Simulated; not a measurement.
# The substitutional impurity Mg_K in KBr (Fm-3m) at charge +1

How does the lattice of KBr (Fm-3m) respond to Mg_K at charge +1, and which states lie at the filling edge? The model is a cell of 64 host atoms with 1 K taken out and 1 Mg put in.

Method: plane-wave PAW DFT, PBE; relaxation and single points of a defect supercell at fixed charge in a uniform background.

## Step 1: Set-up

The cell holds 64 atoms: 31 K, 32 Br and 1 Mg. Cell: a = 13.402 Å, b = 13.402 Å, c = 13.402 Å, α = 90.0°, β = 90.0°, γ = 90.0°. It derives from KBr (space group Fm-3m). Nearest the centre at fractional (0.500, 0.500, 0.500): Mg57 at 0.00 Å, Br63 at 3.35 Å, Br62 at 3.35 Å, Br61 at 3.35 Å, Br31 at 3.35 Å, Br46 at 3.35 Å, Br53 at 3.35 Å, K28 at 4.74 Å. The cell carries charge +1.

Structure file:

```xyz
64
Lattice="13.4017 0.0000 0.0000 0.0000 13.4017 0.0000 0.0000 0.0000 13.4017" Properties=species:S:1:pos:R:3 pbc="T T T"
K     0.0000    0.0000    0.0000
K     0.0000    3.3504    3.3504
K     3.3504    0.0000    3.3504
K     3.3504    3.3504    0.0000
Br    0.0000    0.0000    3.3504
Br    0.0000    3.3504    0.0000
Br    3.3504    0.0000    0.0000
Br    3.3504    3.3504    3.3504
K     0.0000    0.0000    6.7009
K     0.0000    3.3504   10.0513
K     3.3504    0.0000   10.0513
K     3.3504    3.3504    6.7009
Br    0.0000    0.0000   10.0513
Br    0.0000    3.3504    6.7009
Br    3.3504    0.0000    6.7009
Br    3.3504    3.3504   10.0513
K     0.0000    6.7009    0.0000
K     0.0000   10.0513    3.3504
K     3.3504    6.7009    3.3504
K     3.3504   10.0513    0.0000
Br    0.0000    6.7009    3.3504
Br    0.0000   10.0513    0.0000
Br    3.3504    6.7009    0.0000
Br    3.3504   10.0513    3.3504
K     0.0000    6.7009    6.7009
K     0.0000   10.0513   10.0513
K     3.3504    6.7009   10.0513
K     3.3504   10.0513    6.7009
Br    0.0000    6.7009   10.0513
Br    0.0000   10.0513    6.7009
Br    3.3504    6.7009    6.7009
Br    3.3504   10.0513   10.0513
K     6.7009    0.0000    0.0000
K     6.7009    3.3504    3.3504
K    10.0513    0.0000    3.3504
K    10.0513    3.3504    0.0000
Br    6.7009    0.0000    3.3504
Br    6.7009    3.3504    0.0000
Br   10.0513    0.0000    0.0000
Br   10.0513    3.3504    3.3504
K     6.7009    0.0000    6.7009
K     6.7009    3.3504   10.0513
K    10.0513    0.0000   10.0513
K    10.0513    3.3504    6.7009
Br    6.7009    0.0000   10.0513
Br    6.7009    3.3504    6.7009
Br   10.0513    0.0000    6.7009
Br   10.0513    3.3504   10.0513
K     6.7009    6.7009    0.0000
K     6.7009   10.0513    3.3504
K    10.0513    6.7009    3.3504
K    10.0513   10.0513    0.0000
Br    6.7009    6.7009    3.3504
Br    6.7009   10.0513    0.0000
Br   10.0513    6.7009    0.0000
Br   10.0513   10.0513    3.3504
Mg    6.7009    6.7009    6.7009
K     6.7009   10.0513   10.0513
K    10.0513    6.7009   10.0513
K    10.0513   10.0513    6.7009
Br    6.7009    6.7009   10.0513
Br    6.7009   10.0513    6.7009
Br   10.0513    6.7009    6.7009
Br   10.0513   10.0513   10.0513
```

Screening for the image-charge correction: ε∞ = 2.50, ε0 = 5.66, from a response run on this crystal (DFPT, PBE) at that run's own cell.

The cell's shortest repeat is 13.4 Å.

## Step 2: Relaxation, PBE

Random displacements of about 0.03 Å break the site symmetry at the start, so that the relaxation can reach a distorted minimum if there is one. Forces are taken at the zone centre alone. The cell holds 1 electron fewer than the neutral one, with a uniform background that keeps it neutral on the whole.

qp1.relax_smeared/input.yaml reads:

```yaml
crystal:
  lattice:
    - [6.70085131, 0.0, 0.0]
    - [0.0, 6.70085131, 0.0]
    - [0.0, 0.0, 6.70085131]
  atoms:
    - { symbol: K, position: [0.0, 0.0, 0.0] }
    - { symbol: K, position: [0.0, 0.5, 0.5] }
    - { symbol: K, position: [0.5, 0.0, 0.5] }
    - { symbol: K, position: [0.5, 0.5, 0.0] }
    - { symbol: Br, position: [0.0, 0.0, 0.5] }
    - { symbol: Br, position: [0.0, 0.5, 0.0] }
    - { symbol: Br, position: [0.5, 0.0, 0.0] }
    - { symbol: Br, position: [0.5, 0.5, 0.5] }
  supercell: [2, 2, 2]
  defects: [{ substitution: { at: 56, symbol: Mg } }]
total_charge: 1
basis:
  ecutwfc: 420
  xc_grid: 2
hamiltonian:
  xc: pbe
  pseudopotentials: { kind: paw, paw: { folder: soft_1 } }
kpoints:
  mp_grid: { grid: [1, 1, 1] }
scf:
  occupations: { method: fermi_dirac, width: 0.01 }
  max_iter: 100
output:
  forces: true
  charged_corrections: { epsilon: 2.5, static_epsilon: 5.66 }
relax:
  f_tol: 0.008
  max_steps: 80
  random_displacement: { amplitude: 0.03, seed: 5 }
checkpoint:
  write: "../qp1.relax_smeared.run"
  compress: false
  write_wavefunctions: true
  write_every: 100000
```

Command:

```bash
> dft run input.yaml --threads 4 --pin off --max-ram 7536MiB --backend cpu --events-out ev --progress --plain --runs-dir out
```

Numbers of over 12 decimals in the logs are rounded to 6 here.

The program printed:

```text
[... repeated set-up lines and file paths are left out, and long positions are rounded to six places ...]
Engine: dft, aarch64-unknown-linux-gnu
Pseudopotentials: kind: paw
Pseudopotential: K, paw, valence charge 9, recommended cutoff 420 eV (normal), soft_1/K.paw
Pseudopotential: Br, paw, valence charge 7, recommended cutoff 420 eV (normal), soft_1/Br.paw
Pseudopotential: Mg, paw, valence charge 10, recommended cutoff 420 eV (normal), soft_1/Mg.paw
Functional definition: PBE
  parameter kappa = 0.804
  parameter beta = 0.066725
  exchange = pbe_x(kappa = kappa, mu = beta*pi^2/3)
  correlation = pbe_c(beta = beta)
Crystal: 64 atoms, lattice volume = 2407.021 Å³
Basis set: ecut = 420 eV, 47089 PW (Γ), exchange–correlation on 180×180×180 points (8 copies of the dense FFT grid, shifted against one another)
Bands: 320, of which v1, the nominal top of the filled ones, is band 256 counted from 1 (255 counted from 0)
Symmetry: 1 space group operations
k-points: 1
Non-local potential: K, projectors of the file, l = 0: 3, l = 1: 2, l = 2: 2
Non-local potential: Br, projectors of the file, l = 0: 2, l = 1: 2, l = 2: 2
Non-local potential: Mg, projectors of the file, l = 0: 3, l = 1: 2, l = 2: 1
PAW form: soft (Blöchl's): semilocal exchange-correlation on the pseudo side does not see the compensation charge
PAW one-centre angular grid: K, 110 points (default); XC on 64 Gauss nodes
PAW one-centre angular grid: Br, 110 points (default); XC on 64 Gauss nodes
PAW one-centre angular grid: Mg, 110 points (default); XC on 64 Gauss nodes
Initial density: superposition of atomic densities (chi_scale 0.1, normalization cell, long waves kept (reshape's long-wave potential 0.08 eV rms))
Initial wavefunctions: pseudopotential atomic-orbital guess
Functional: x = pbe(κ = 0.804, μ = 0.219515), c = pbe(β = 0.066725)
SCF iter   1: F=—  HF=-138794.344646 eV  |F-HF|=—  |Δ(HF+E_count)|=         —  Δρ=3.62e-2  dr2=5.49e1  ethr=3.10e-3  ⟨swp⟩=6.0  Hψ=1381  notcnv=0  defer=30
preconditioner: auto → Resta (q_TF=auto, 2.108 Å⁻¹)  ε∞=2.3  [insulator: Δε(μ)=2.826 eV  Ē_g=13.802 eV  σ=0.010 eV  W_gap=1.00  n_scr=388 (ndim 8)  ℏωp=15.9 eV  f_vac=0.000  D(μ)=0.00/eV (n_scr^D=0)  ε∞_Penn≈2.3]
SCF iter   2: F=—  HF=-138773.148130 eV  |F-HF|=—  |Δ(HF+E_count)|=    2.12e1  Δρ=1.17e-2  dr2=7.43e0  ethr=3.10e-3  ⟨swp⟩=4.0  Hψ=631  notcnv=0  defer=59
SCF iter   3: F=—  HF=-138770.394931 eV  |F-HF|=—  |Δ(HF+E_count)|=    2.75e0  Δρ=4.52e-3  dr2=6.95e-1  ethr=1.45e-3  ⟨swp⟩=4.0  Hψ=892  notcnv=0  defer=59
SCF iter   4: F=—  HF=-138770.481101 eV  |F-HF|=—  |Δ(HF+E_count)|=   8.62e-2  Δρ=8.61e-4  dr2=3.67e-2  ethr=1.36e-4  ⟨swp⟩=4.0  Hψ=369  notcnv=0  defer=59
SCF iter   5: F=—  HF=-138770.500371 eV  |F-HF|=—  |Δ(HF+E_count)|=   1.93e-2  Δρ=2.96e-4  dr2=3.07e-3  ethr=7.16e-6  ⟨swp⟩=4.0  Hψ=599  notcnv=0  defer=59
SCF iter   6: F=—  HF=-138770.506400 eV  |F-HF|=—  |Δ(HF+E_count)|=   6.03e-3  Δρ=7.54e-5  dr2=3.22e-4  ethr=5.99e-7  ⟨swp⟩=2.0  Hψ=513  notcnv=0  defer=59
SCF iter   7: F=—  HF=-138770.506902 eV  |F-HF|=—  |Δ(HF+E_count)|=   5.02e-4  Δρ=2.83e-5  dr2=1.73e-5  ethr=6.29e-8  ⟨swp⟩=2.0  Hψ=518  notcnv=0  defer=59
SCF iter   8: F=-138770.506943 eV  HF=-138770.506940 eV  |F-HF|=2.41e-6  |Δ(HF+E_count)|=   3.80e-5  Δρ=5.95e-6  dr2=1.18e-6  ethr=3.13e-10  ⟨swp⟩=4.0  Hψ=1074  notcnv=0
SCF 1 converged in 8 iterations: F = -138770.506943 eV  dr2 = 1.18e-6
  greatest PAW one-centre occupation: 1.000 electrons in one spin orbital (limit 2), on the Mg atom at site 56 (counted from 0), in its partial waves of l = 0
relax step   1: F+E_penalty+E_count = -138770.50694270 eV  Δ(F+E_penalty+E_count) = +0.000e0 eV  max|allowed force component| = 9.865e-1 eV/Å  Δτ_max = 0.0000 Å  (8 SCF iters, dr2 threshold 1.60e-6 eV, accepted)
[... the SCF cycles and remarks between the steps are left out from here to the last step ...]
relax step   2: F+E_penalty+E_count = -138771.58930968 eV  Δ(F+E_penalty+E_count) = -1.082e0 eV  max|allowed force component| = 7.508e-1 eV/Å  Δτ_max = 0.1960 Å  (5 SCF iters, dr2 threshold 6.08e-5 eV, accepted)
relax step   3: F+E_penalty+E_count = -138772.29125524 eV  Δ(F+E_penalty+E_count) = -7.019e-1 eV  max|allowed force component| = 4.343e-1 eV/Å  Δτ_max = 0.1959 Å  (4 SCF iters, dr2 threshold 3.52e-5 eV, accepted)
relax step   4: F+E_penalty+E_count = -138772.54427003 eV  Δ(F+E_penalty+E_count) = -2.530e-1 eV  max|allowed force component| = 1.186e-1 eV/Å  Δτ_max = 0.1940 Å  (4 SCF iters, dr2 threshold 6.31e-5 eV, accepted)
relax step   5: F+E_penalty+E_count = -138772.55361174 eV  Δ(F+E_penalty+E_count) = -9.342e-3 eV  max|allowed force component| = 3.665e-2 eV/Å  Δτ_max = 0.0315 Å  (5 SCF iters, dr2 threshold 1.05e-6 eV, accepted)
relax step   6: F+E_penalty+E_count = -138772.55490363 eV  Δ(F+E_penalty+E_count) = -1.292e-3 eV  max|allowed force component| = 2.776e-3 eV/Å  Δτ_max = 0.0234 Å  (6 SCF iters, dr2 threshold 1.00e-7 eV, accepted)
iter 1 solved again at ethr=1.23e-10 eV; its pass at ethr=3.10e-3 eV (dr2=6.28e-7 eV) is discarded
SCF iter   1: F=—  HF=-138772.554733 eV  |F-HF|=—  |Δ(HF+E_count)|=         —  Δρ=5.95e-6  dr2=7.24e-7  ethr=1.23e-10  ⟨swp⟩=2.0  Hψ=1143  notcnv=0  defer=57
SCF iter   2: F=—  HF=-138772.554903 eV  |F-HF|=—  |Δ(HF+E_count)|=   1.70e-4  Δρ=2.78e-6  dr2=2.50e-7  ethr=1.23e-10  ⟨swp⟩=3.0  Hψ=617  notcnv=0  defer=57
SCF iter   3: F=—  HF=-138772.554904 eV  |F-HF|=—  |Δ(HF+E_count)|=   1.04e-7  Δρ=1.74e-6  dr2=8.58e-8  ethr=4.87e-11  ⟨swp⟩=2.0  Hψ=352  notcnv=0  defer=57
SCF iter   4: F=-138772.554904 eV  HF=-138772.554904 eV  |F-HF|=2.82e-8  |Δ(HF+E_count)|=   8.69e-8  Δρ=7.99e-7  dr2=1.44e-8  ethr=1.25e-11  ⟨swp⟩=3.0  Hψ=835  notcnv=0
SCF 7 converged in 4 iterations: F = -138772.554904 eV  dr2 = 1.44e-8
relax step   7: F+E_penalty+E_count = -138772.55490363 eV  Δ(F+E_penalty+E_count) = +3.638e-9 eV  max|allowed force component| = 2.778e-3 eV/Å  Δτ_max = 0.0000 Å  (4 SCF iters, accepted)
NSCF: frozen V_eff on 1 k-points
the band table was solved once a step of the walk had ended and its energy, with any forces and stress, was formed, with the checks that follow a solve (1389 applications of the Hamiltonian). They found nothing against the state; [...]
SCF converged after 4 iterations
Free energy (F): -138772.554904 eV
Harris-Foulkes:  -138772.554904 eV  (|F-HF|=2.82e-8)
Internal energy: -138772.554904 eV  (E = F + TS)
E sigma→0 (E₀):  -138772.554904 eV
Fermi energy:    2.852748 eV
--- Per-component energies (eV) ---
  E_band       = -4724.387733
  E_kinetic    = 12188.003911
  E_local      = -28502.597139  (includes V_loc(G=0)·N_el)
  E_nonlocal   = 2226.793049
  E_hartree    = 9571.553715
  E_xc         = -10541.360032
  E_vxc        = -8663.481602  (∫ρ·V_xc dr)
  E_paw        = -98579.648695  (= ΣΔE_a)
  E_vpaw       = -1116.213294  (= ΣTr[D̂ρ^β])
  E_aug_tail   = -0.000325  (compensation charges beyond the density's cutoff)
  E_ewald      = -25135.299387
  E_smearing   = -0.000000  (= −TS)
  E_closure    = -0.000000  (closes the sum)
  E_deformation_potential = 8.905175  (in the stress; not in F)
  Σ components = -138772.554904   (vs F -138772.554904, Δ=0.00e0)
--- Forces (eV/Å), atoms counted from 1 ---
  atom   1  K      0.00014754     0.00007032    -0.00000973
  atom   2  K     -0.00034233    -0.00009627     0.00002445
  [... 9 atoms left out ...]
  atom  12  K     -0.00020991     0.00033355     0.00036045
  [... 18 atoms left out ...]
  atom  31  Br     0.00023462     0.00005504    -0.00010683
  [... 2 atoms left out ...]
  atom  34  K      0.00011068    -0.00033434     0.00009846
  [... 7 atoms left out ...]
  atom  42  K     -0.00003122     0.00014252    -0.00031027
  [... 3 atoms left out ...]
  atom  46  Br    -0.00032615    -0.00018586     0.00048584
  [... 6 atoms left out ...]
  atom  53  Br    -0.00016163    -0.00008729     0.00090548
  [... 3 atoms left out ...]
  atom  57  Mg     0.00184765     0.00012837    -0.00277834
  [... 3 atoms left out ...]
  atom  61  Br    -0.00006567     0.00015782     0.00035935
  atom  62  Br    -0.00026380    -0.00017261     0.00019000
  atom  63  Br    -0.00102060    -0.00006231     0.00018949
  [... 1 atom left out ...]
  max |Σ_I F_I| component: 2.52e-5 eV/Å
--- Charged-cell corrections in eV (Makov–Payne, q = +1.000 e, ε = 5.660) ---
  F (periodic)     = -138772.554904  (uncorrected; the corrections below are reported, never added to it)
  E_corr1          = +0.269309  (monopole, q²α_M/2εL)
  F Makov-Payne    = -138772.285595  (F + E_corr1; no measured alignment; for a localised charge, not one spread in a band: unchecked)
  no potential alignment in this run, which stands beside a crystal: run the host's input off dft write-host-input, and read the two finished runs by dft place-levels (neither reads a slab, a wire or a sheet, whose cell leaves a vacuum)
--- Band table (eV) ---
  k-point 0: bands = ["-73.7406", "-40.4936", "-40.4936", "-40.4935", [... 312 left out ...] "8.5045", "8.5047", "8.5049", "8.5887"]
--- Relaxed structure (7 steps of the walk, 7 accepted, 0 SCFs on fresh bases) ---
  F+E_penalty+E_count = -138772.55490363 eV   max|allowed force component| = 2.778e-3 eV/Å
  atoms:
    - { symbol: K, position: [9.917073935283877e-5, 4.658425488013196e-5, -0.000300] }
    - { symbol: K, position: [9.313768146333348e-5, 0.249179, 0.248792] }
    [... 9 atoms left out ...]
    - { symbol: K, position: [0.250904, 0.250785, 0.499650] }
    [... 18 atoms left out ...]
    - { symbol: Br, position: [0.291842, 0.500062, 0.499611] }
    [... 2 atoms left out ...]
    - { symbol: K, position: [0.500056, 0.250650, 0.250625] }
    [... 7 atoms left out ...]
    - { symbol: K, position: [0.500071, 0.250888, 0.749032] }
    [... 3 atoms left out ...]
    - { symbol: Br, position: [0.500129, 0.291880, 0.499597] }
    [... 6 atoms left out ...]
    - { symbol: Br, position: [0.500094, 0.500079, 0.291008] }
    [... 3 atoms left out ...]
    - { symbol: Mg, position: [0.500003, 0.500009, 0.499904] }
    [... 3 atoms left out ...]
    - { symbol: Br, position: [0.500096, 0.500035, 0.707619] }
    - { symbol: Br, position: [0.500140, 0.708405, 0.499665] }
    - { symbol: Br, position: [0.708525, 0.500037, 0.499631] }
    [... 1 atom left out ...]
```

Elapsed: 1.9 min, on 4 threads of Arm Neoverse V1, shared host; peak memory 2.4 GiB.

Step by step:

```csv
step,energy less that of the first step (eV),largest force component (eV/Å)
1,0.0000,0.9865
2,-1.0824,0.7508
3,-1.7843,0.4343
4,-2.0373,0.1186
5,-2.0467,0.0366
6,-2.0480,0.0028
7,-2.0480,0.0028
```

The atoms that moved most (Å, from the sites as typed, ahead of the random displacement, the mean shift of all atoms taken out):

```csv
atom,dx,dy,dz,length
Br61,0.000,0.000,-0.565,0.565
Br46,0.001,0.561,-0.002,0.561
Br31,0.560,0.001,-0.002,0.560
Br62,0.001,-0.558,-0.001,0.558
Br63,-0.557,0.000,-0.002,0.557
Br53,0.000,0.001,0.553,0.553
Br37,0.000,0.000,0.064,0.064
Br29,-0.001,0.000,-0.064,0.064
```

The largest force component ends at 0.0028 eV/Å, within the tolerance of 0.008 eV/Å. The energy fell by 2.05 eV, counted from the randomly displaced start.

Neighbours of Mg57 at the end:

```csv
atom,distance (Å)
Br61,2.784
Br46,2.789
Br31,2.790
Br62,2.793
Br63,2.795
Br53,2.800
K27,4.721
K42,4.722
K59,4.722
K12,4.722
K58,4.723
K28,4.723
K44,4.725
K60,4.725
K34,4.725
K19,4.726
```

(Continued in part 2 of 2.)

[Logs are printed without paths, hosts, clocks, repeated set-up lines and the standing remarks that a program may print on its own settings, such as how far it seeks lower states.]

[Hosts, paths, dates, database ids (printed as entryN), source tags and the programs' standing remarks are cut or masked in the printed files.]

[A defect's name tells the site on which it was built; relaxed atoms can leave that site.]

[For some hosts the program warned that the k-mesh of the response run may be too coarse for force constants and the static dielectric constant; such warnings are not shown here.]
